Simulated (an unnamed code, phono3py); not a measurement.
**Scattering channels in BAs (F-43m), one at a time**

Wanted: the sensitivity of κ of BAs to the choices of the transport step.

What experiment has found for this phase:
- thermal conductivity 1160 W/m/K near room temperature (given in “Boron isotope effect on the thermal conductivity of boron arsenide single crystals”, 2019, arxiv:1910.02152)
- thermal conductivity 1000 W/m/K near room temperature (given in “Thermal expansion coefficient and lattice anharmonicity of cubic boron arsenide”, 2019, arxiv:1903.01668)

Calculated with the unnamed code and phono3py 4.10.0; DFT r2SCAN, scalar-relativistic, plane waves, PAW, in the first sound run; inputs show where later runs differ.

Report form: the programs' logs are mostly left out.

### Step 1. Starting point

Symmetry: F-43m, No. 216, cubic system. The conventional cell has a = 4.784 Å, b = 4.784 Å, c = 4.784 Å, α = 90.00°, β = 90.00°, γ = 90.00°. Nearest to B lie 4 As at 2.07 Å. As has 4 B at 2.07 Å nearest. Farther neighbours are not listed.

Structure file:

```cif
data_structure
_symmetry_space_group_name_H-M 'P 1'
_symmetry_Int_Tables_number 1
_cell_length_a 3.3827
_cell_length_b 3.3827
_cell_length_c 3.3827
_cell_angle_alpha 60.000
_cell_angle_beta 60.000
_cell_angle_gamma 60.000
_cell_volume 27.37
loop_
_atom_site_label
_atom_site_type_symbol
_atom_site_fract_x
_atom_site_fract_y
_atom_site_fract_z
_atom_site_occupancy
B1 B 0.00000 0.00000 0.00000 1
As2 As 0.25000 0.25000 0.25000 1
```

### Step 2. The earlier run that gave the force constants

File input.yaml:

```yaml
crystal:
  lattice:
    - [0.0, 2.3919171792, 2.3919171792]
    - [2.3919171792, 0.0, 2.3919171792]
    - [2.3919171792, 2.3919171792, 0.0]
  atoms:
    - { symbol: B, position: [0.0, 0.0, 0.0] }
    - { symbol: As, position: [0.25, 0.25, 0.25] }
kpoints:
  mp_grid: { grid: [6, 6, 6] }
hamiltonian:
  xc: r2scan
scf:
  occupations: { method: fixed }
output:
  eigenvalues: true
phonons:
  method: fd
  dielectric: true
  qmesh: [6, 6, 6]
  temperatures: { t_max: 1000, t_step: 50 }
  qpath:
    path:
      - [[0.0, 0.0, 0.0], [0.5, 0.0, 0.5], [0.5, 0.25, 0.75], [0.375, 0.375, 0.75], [0.0, 0.0, 0.0], [0.5, 0.5, 0.5], [0.625, 0.25, 0.625], [0.5, 0.25, 0.75], [0.5, 0.5, 0.5], [0.375, 0.375, 0.75]]
      - [[0.625, 0.25, 0.625], [0.5, 0.0, 0.5]]
    npoints: 10
  third_order: { supercell: [3, 3, 3], pair_cutoff: 4.117 }
  lattice_thermal_conductivity:
    qmesh: [23, 23, 23]
    temperatures: [100.0, 150.0, 200.0, 300.0, 400.0, 500.0, 600.0, 800.0]
    isotope_mass_variance: [{ species: As, variance: 0.0 }, { species: B, variance: 0.001354 }]
    solution: relaxation_time
```

Started as:

```
$ dft run input.yaml --threads 18 --pin off --max-ram 92160MiB --backend cuda --events-out ev --progress --plain --runs-dir out
```

Wall time 2.2 min (1 × NVIDIA GB200 with 18 threads of Arm Neoverse V2, shared host); peak memory 1.8 GiB; 9.6 min of CPU time.

This step gave:

| Quantity | Value |
| --- | --- |
| highest frequency | 736.7 cm⁻¹ |
| κ at 300 K (relaxation time) | 1787 W/m/K |
| dipole term | run |
| third-order blocks | 842 |

### Step 3. Relaxation-time solution

The base run: each mode relaxes on its own with natural isotopes, and rates are split into normal and umklapp parts.

This step: DFT r2SCAN, scalar-relativistic, plane waves, PAW; phono3py on the unnamed code's force constants (phono3py 4.10.0).

File phono3py.yaml:

```yaml
phono3py:
  version: "4.10.0"
  frequency_unit_conversion_factor: 15.633302
  symmetry_tolerance: 1.00000e-05

physical_unit:
  atomic_mass: "AMU"
  length: "angstrom"

space_group:
  type: "F-43m"
  number: 216
  Hall_symbol: "F -4 2 3"

primitive_matrix:
- [  1.000000000000000,  0.000000000000000,  0.000000000000000 ]
- [  0.000000000000000,  1.000000000000000,  0.000000000000000 ]
- [  0.000000000000000,  0.000000000000000,  1.000000000000000 ]

supercell_matrix:
- [   3,   0,   0 ]
- [   0,   3,   0 ]
- [   0,   0,   3 ]

# [primitive_cell block left out]
unit_cell:
  lattice:
  - [     0.000000000000000,     2.391917179200000,     2.391917179200000 ] # a
  - [     2.391917179200000,     0.000000000000000,     2.391917179200000 ] # b
  - [     2.391917179200000,     2.391917179200000,     0.000000000000000 ] # c
  points:
  - symbol: B # 1
    coordinates: [  0.000000000000000,  0.000000000000000,  0.000000000000000 ]
    mass: 10.810000
    reduced_to: 1
  - symbol: As # 2
    coordinates: [  0.250000000000000,  0.250000000000000,  0.250000000000000 ]
    mass: 74.921595
    reduced_to: 2

# [supercell block left out]
phonon_supercell_matrix:
- [   6,   0,   0 ]
- [   0,   6,   0 ]
- [   0,   0,   6 ]

# [phonon_primitive_cell block left out]
# [phonon_supercell block left out]
nac:
  born_effective_charge:
  - # 1 (B)
    - [ -0.371683433649661,  0.000000000000000,  0.000000000000000 ]
    - [  0.000000000000000, -0.371683433649661,  0.000000000000000 ]
    - [  0.000000000000000,  0.000000000000000, -0.371683433649661 ]
  - # 2 (As)
    - [  0.371683433649661,  0.000000000000000,  0.000000000000000 ]
    - [  0.000000000000000,  0.371683433649661,  0.000000000000000 ]
    - [  0.000000000000000,  0.000000000000000,  0.371683433649661 ]
  dielectric_constant:
    - [  9.318114427718164,  0.000000000000000,  0.000000000000000 ]
    - [  0.000000000000000,  9.318114427718164,  0.000000000000000 ]
    - [  0.000000000000000,  0.000000000000000,  9.318114427718163 ]
  unit_conversion_factor: 14.399645
```

Started as:

```
$ phono3py phono3py.yaml --mesh 23 23 23 --br --isotope --nu --ts 100 150 200 300 400 500 600 800
```

Run time: 81 s. Hardware: 8 threads of Arm Neoverse V1, shared host; peak memory 0.11 GiB.

Numbers from this step:

| Item | Value |
| --- | --- |
| κ at 300 K | 1786 W/m/K |
| κ xx, yy, zz at 300 K | 1786, 1786, 1786 W/m/K |
| normal share of three-phonon scattering at 300 K | 0.837 |

W/m/K. Kappa, by row:

```csv
T (K),xx,yy,zz,yz,xz,xy
100,3174,3174,3174,0,0,0
150,2716,2716,2716,0,0,0
200,2334,2334,2334,0,0,0
300,1786,1786,1786,0,0,0
400,1434,1434,1434,0,0,0
500,1196,1196,1196,0,0,0
600,1024,1024,1024,0,0,0
800,794.9,794.9,794.9,0,0,0
```

Table of lattice thermal conductivity, xx by temperature:

| temperature (K) | lattice thermal conductivity, xx (W/m/K) |
| --- | --- |
| 100 | 3174 |
| 150 | 2716 |
| 200 | 2334 |
| 300 | 1786 |
| 400 | 1434 |
| 500 | 1196 |
| 600 | 1024 |
| 800 | 795 |

The mean scattering rate at 300 K by frequency:

```
frequency (THz)  normal (1/ps)  umklapp (1/ps)
           0.46         2.8e-4          1.3e-5
           1.38        0.00243          1.9e-4
           2.30        0.00773          0.0019
           3.22        0.00449          6.8e-4
           4.15        0.00264          4.9e-4
           5.07        0.00154          2.8e-4
           5.99        0.00116          1.7e-4
           6.91        0.00151          9.5e-5
           7.83        0.00462          2.0e-4
           8.75        0.00601         0.00157
           9.67        0.00927         0.00408
          10.59              -               -
          11.51              -               -
          12.44              -               -
          13.36              -               -
          14.28              -               -
          15.20              -               -
          16.12              -               -
          17.04              -               -
          17.96              -               -
          18.88         0.0247          0.0096
          19.81        0.00964          5.8e-4
          20.73         0.0262         0.00866
          21.65         0.0745          0.0235
```

The base value at 300 K is 1786 W/(m K).

The lattice thermal conductivity, xx is 1786 W/m/K at 300 K, going as T^-0.8 above 200 K.

### Step 4. Two programs, one set of constants

This step: DFT r2SCAN, scalar-relativistic, plane waves, PAW (unnamed code).

The unnamed code's figure includes its coherence part. Comparison, by row:

```csv
T (K),unnamed-code RTA (W/m/K),phono3py RTA (W/m/K),difference (%)
100,3183,3174,-0.28
150,2721,2716,-0.18
200,2337,2334,-0.13
300,1787,1786,-0.06
400,1436,1434,-0.14
500,1197,1196,-0.08
600,1025,1024,-0.1
800,795.6,794.9,-0.09
```

### Step 5. Without isotopes, third order supercell 3×3×3, supercell 6×6×6

Leaving out the isotope term shows how much the natural mass disorder scatters.

This step: DFT r2SCAN, scalar-relativistic, plane waves, PAW; phono3py on the unnamed code's force constants (phono3py 4.10.0).

phono3py.yaml is that of step 3.

Started as:

```
$ phono3py phono3py.yaml --mesh 23 23 23 --br --ts 100 150 200 300 400 500 600 800
```

Elapsed: 74 s, on 8 threads; peak memory 0.11 GiB.

This step gave:

| Quantity | Value |
| --- | --- |
| κ at 300 K | 2357 W/m/K |
| κ xx, yy, zz at 300 K | 2357, 2357, 2357 W/m/K |

W/m/K. Kappa, by row:

```
T (K)     xx     yy     zz  yz  xz  xy
  100   5554   5554   5554   0   0   0
  150   4172   4172   4172   0   0   0
  200   3325   3325   3325   0   0   0
  300   2357   2357   2357   0   0   0
  400   1821   1821   1821   0   0   0
  500   1480   1480   1480   0   0   0
  600   1245   1245   1245   0   0   0
  800  942.6  942.6  942.6   0   0   0
```

κ at 300 K goes from 1786 in the base run to 2357 W/(m K).

### Step 6. Another q-mesh, third order supercell 3×3×3, supercell 6×6×6

The q-mesh of the transport sums changes, with the same scattering terms.

phono3py.yaml is that of step 5.

Started as:

```
$ phono3py phono3py.yaml --mesh 5 5 5 --br --isotope --ts 100 300 600
```

The job ended after 2.2 s (8 threads; peak memory 0.1 GiB; 2.4 s of CPU time).

This step gave:

```
κ at 300 K            : 2598 W/m/K
κ xx, yy, zz at 300 K : 2598, 2598, 2598 W/m/K
```

W/m/K. Kappa, by row:

```csv
T (K),xx,yy,zz,yz,xz,xy
100,2678,2678,2678,0,0,0
300,2598,2598,2598,0,0,0
600,1778,1778,1778,0,0,0
```

This mesh is too coarse for the transport sums: κ at 300 K comes out at 2598 against 1786 W/(m K) in the base run.

### Step 7. Another q-mesh, third order supercell 3×3×3, supercell 6×6×6 (run 2)

phono3py.yaml is that of step 6.

Started as:

```
$ phono3py phono3py.yaml --mesh 7 7 7 --br --isotope --ts 100 300 600
```

Wall time 2.2 s (8 threads); peak memory 0.1 GiB; 2.9 s of CPU time.

This mesh is too coarse for the transport sums: κ at 300 K comes out at 2379 against 1786 W/(m K) in the base run.

### Step 8. Another q-mesh, third order supercell 3×3×3, supercell 6×6×6 (run 3)

phono3py.yaml is that of step 7.

Started as:

```
$ phono3py phono3py.yaml --mesh 11 11 11 --br --isotope --ts 100 300 600
```

Run time: 3.3 s. Hardware: 8 threads; peak memory 0.1 GiB; 10 s of CPU time.

κ at 300 K goes from 1786 in the base run to 1928 W/(m K).

### Step 9. Another q-mesh, third order supercell 3×3×3, supercell 6×6×6 (run 4)

phono3py.yaml is that of step 8.

Started as:

```
$ phono3py phono3py.yaml --mesh 15 15 15 --br --isotope --ts 100 300 600
```

Run time: 8.9 s. Hardware: 8 threads; peak memory 0.1 GiB; 51 s of CPU time.

W/m/K. Kappa, by row:

```
T (K)    xx    yy    zz  yz  xz  xy
  100  3125  3125  3125   0   0   0
  300  1830  1830  1830   0   0   0
  600  1063  1063  1063   0   0   0
```

κ at 300 K goes from 1786 in the base run to 1830 W/(m K).

### Step 10. Another q-mesh, third order supercell 3×3×3, supercell 6×6×6 (run 5)

phono3py.yaml is that of step 9.

Started as:

```
$ phono3py phono3py.yaml --mesh 21 21 21 --br --isotope --ts 100 300 600
```

Wall time 48 s (8 threads); peak memory 0.11 GiB.

κ at 300 K goes from 1786 in the base run to 1785 W/(m K).

### Step 11. Another q-mesh, third order supercell 3×3×3, supercell 6×6×6 (run 6)

phono3py.yaml is that of step 10.

Started as:

```
$ phono3py phono3py.yaml --mesh 25 25 25 --br --isotope --ts 100 300 600
```

Elapsed: 2.1 min, on 8 threads; peak memory 0.12 GiB; 15 min of CPU time.

κ at 300 K goes from 1786 in the base run to 1780 W/(m K).

### Step 12. Mesh convergence

This step: DFT r2SCAN, scalar-relativistic, plane waves, PAW (phono3py 4.10.0).

Series, by row:

```
mesh points along each axis  kappa at 100 K (W/m/K)  kappa at 300 K (W/m/K)  kappa at 600 K (W/m/K)  seconds
                          5                    2678                    2598                    1778     2.21
                          7                    3157                    2379                    1469     2.22
                         11                    3071                    1928                    1137     3.31
                         15                    3125                    1830                    1063     8.91
                         21                    3149                    1785                    1026    48.26
                         25                    3193                    1780                    1020    125.3
```

### Step 13. Boundary scattering, third order supercell 3×3×3, supercell 6×6×6

A boundary term v/L is added to each rate, a simple model of grains or a thin sample.

This step: DFT r2SCAN, scalar-relativistic, plane waves, PAW; phono3py on the unnamed code's force constants (phono3py 4.10.0).

phono3py.yaml is that of step 11.

Started as:

```
$ phono3py phono3py.yaml --mesh 23 23 23 --br --isotope --boundary-mfp 10 --ts 100 150 200 300 400 500 600 800
```

Run time: 77 s. Hardware: 8 threads; peak memory 0.12 GiB; 9.4 min of CPU time.

This step gave:

```yaml
kappa_at_300_k: 1481 W/m/K
kappa_xx_yy_zz_at_300_k: 1481, 1481, 1481 W/m/K
```

W/m/K. Kappa, by row:

```
T (K)     xx     yy     zz  yz  xz  xy
  100   1927   1927   1927   0   0   0
  150   1968   1968   1968   0   0   0
  200   1811   1811   1811   0   0   0
  300   1481   1481   1481   0   0   0
  400   1233   1233   1233   0   0   0
  500   1053   1053   1053   0   0   0
  600  917.5  917.5  917.5   0   0   0
  800  728.9  728.9  728.9   0   0   0
```

κ at 300 K goes from 1786 in the base run to 1481 W/(m K).

### Step 14. Boundary scattering, third order supercell 3×3×3, supercell 6×6×6 (run 2)

phono3py.yaml is that of step 13.

Started as:

```
$ phono3py phono3py.yaml --mesh 23 23 23 --br --isotope --boundary-mfp 100 --ts 100 150 200 300 400 500 600 800
```

It took 78 s on 8 threads; peak memory 0.12 GiB; 9.4 min of CPU time.

This step gave:

```
κ at 300 K            : 1746 W/m/K
κ xx, yy, zz at 300 K : 1746, 1746, 1746 W/m/K
```

κ at 300 K goes from 1786 in the base run to 1746 W/(m K).

### Step 15. Direct solution of the linearised equation, third order supercell 3×3×3, supercell 6×6×6

Solving the linearised equation directly keeps the heat that normal processes pass on between modes; it is dearer, so the mesh may be smaller.

phono3py.yaml is that of step 14.

Started as:

```
$ phono3py phono3py.yaml --mesh 19 19 19 --lbte --isotope --ts 100 300 600
```

It took 4.2 min on 8 threads; peak memory 0.5 GiB.

Numbers from this step:

```yaml
kappa_at_300_k: 3125 W/m/K
kappa_xx_yy_zz_at_300_k: 3125, 3125, 3125 W/m/K
```

W/m/K. Kappa, by row:

```
T (K)    xx    yy    zz  yz  xz  xy  RTA mean
  100  4665  4665  4665   0   0   0      3150
  300  3125  3125  3125   0   0   0      1797
  600  1919  1919  1919   0   0   0      1034
```

On this mesh the direct solution gives 3125 W/(m K) at 300 K; the base run used another mesh, so the two can't be set side by side.

For the κ at 300 K, step 3 gave 1786 W/m/K; this run, with q-mesh of the transport sums 19×19×19 and solver LBTE, gives 3125 W/m/K (+75 %).

### Step 16. Adding coherences, third order supercell 3×3×3, supercell 6×6×6

Close branches can carry heat by tunnelling between them, which the particle picture leaves out.

phono3py.yaml is that of step 15.

Started as:

```
$ phono3py phono3py.yaml --mesh 23 23 23 --br --isotope --tt smm19 --ts 100 150 200 300 400 500 600 800
```

Wall time 82 s (8 threads); peak memory 0.11 GiB; 10 min of CPU time.

The run finished; it serves as a test, and its numbers are not taken as the result.

### Step 17. Gaussian smearing, third order supercell 3×3×3, supercell 6×6×6

A Gaussian replaces the tetrahedron method for energy conservation; its width must match the mesh.

phono3py.yaml is that of step 16.

Started as:

```
$ phono3py phono3py.yaml --mesh 23 23 23 --br --isotope --sigma 0.01 --ts 100 300 600
```

The job ended after 73 s (8 threads; peak memory 0.11 GiB).

Numbers from this step:

- κ at 300 K: 1859 W/m/K
- κ xx, yy, zz at 300 K: 1859, 1859, 1859 W/m/K

W/m/K. Kappa, by row:

```csv
T (K),xx,yy,zz,yz,xz,xy
100,3011,3011,3011,0,0,0
300,1859,1859,1859,0,0,0
600,1115,1115,1115,0,0,0
```

With a width of 0.01 THz κ at 300 K is 1859 W/(m K), +4.1 % from the tetrahedron value.

Between step 3 and this run (delta function Gaussian and sigma 0.01 THz) the value for the κ at 300 K moves from 1786 W/m/K to 1859 W/m/K (+4 %).

### Step 18. Gaussian smearing, third order supercell 3×3×3, supercell 6×6×6 (run 2)

phono3py.yaml is that of step 17.

Started as:

```
$ phono3py phono3py.yaml --mesh 23 23 23 --br --isotope --sigma 0.4 --ts 100 300 600
```

Wall time 72 s (8 threads); peak memory 0.11 GiB; 9 min of CPU time.

Numbers from this step:

```
κ at 300 K            : 1554 W/m/K
κ xx, yy, zz at 300 K : 1554, 1554, 1554 W/m/K
```

W/m/K. Kappa, by row:

```
T (K)    xx    yy    zz  yz  xz  xy
  100  2916  2916  2916   0   0   0
  300  1554  1554  1554   0   0   0
  600   873   873   873   0   0   0
```

With a width of 0.4 THz κ at 300 K is 1554 W/(m K), -13.0 % from the tetrahedron value; a width this large blurs energy conservation.

Between step 17 and this run (sigma 0.4 THz) the value for the κ at 300 K moves from 1859 W/m/K to 1554 W/m/K (-16 %).

### Step 19. Two-phonon phase space, third order supercell 3×3×3, supercell 6×6×6

The two-phonon density of states counts the channels open to a mode, without matrix elements.

phono3py.yaml is that of step 18.

Started as:

```
$ phono3py phono3py.yaml --mesh 25 25 25 --jdos --gp 0 --num-freq-points 80
```

Wall time 2.2 s (8 threads); peak memory 0.12 GiB.

The joint density of states at Gamma by frequency; read off at these points:

```
frequency (THz)  absorption class (1/THz)  decay class (1/THz)
            0.0                         0                    0
            1.1                      4.08              0.00171
            2.2                      3.83               0.0104
            3.4                     0.954               0.0249
            5.1                    0.0109               0.0654
            6.2                         0                0.112
            7.3                         0                0.191
            8.4                         0                0.372
            9.6                     0.416                0.583
           10.7                      3.81                0.751
           11.8                      1.67                 1.07
           12.9                      4.22                 1.18
           14.6                      2.44                 1.26
           15.7                      2.92                 1.04
           16.9                      1.23                0.372
           18.0                     0.361                 0.18
           19.1                     0.123               0.0279
           20.2                    0.0157                    0
           21.4                         0              0.00360
           23.0                         0                0.277
           24.2                         0                 2.12
           25.3                         0                 3.34
           26.4                         0                 2.83
           27.5                         0                 4.26
           28.7                         0                 1.42
           29.8                         0                 1.34
           31.5                         0               0.0763
           32.6                         0                    0
           33.7                         0                    0
           34.8                         0                    0
           36.0                         0                    0
           37.1                         0                    0
           38.2                         0                 1.53
           39.3                         0                    1
           41.0                         0                 2.32
           42.1                         0                 1.75
           43.3                         0                0.165
           44.4                         0                    0
```

The most distinct maxima of the joint density of states at Gamma (absorption class) lie at 1.1, 10.7 and 12.9 THz, the highest at 12.9 THz.

(Part 1 of 2 ends here.)

[Logs are printed without paths, hosts, clocks, repeated set-up lines and the standing remarks that a program may print on its own settings, such as how far it seeks lower states.]

[Hosts, paths, dates, database ids (printed as entryN), source tags and the programs' standing remarks are cut or masked in the printed files.]

[A step with changed settings may run another functional than the one named; its input shows which.]

[Pressures of single members of a volume series are the stress at the run's cutoff; with an incomplete basis they can lie off −dE/dV of the same runs, and they are not shown converged.]
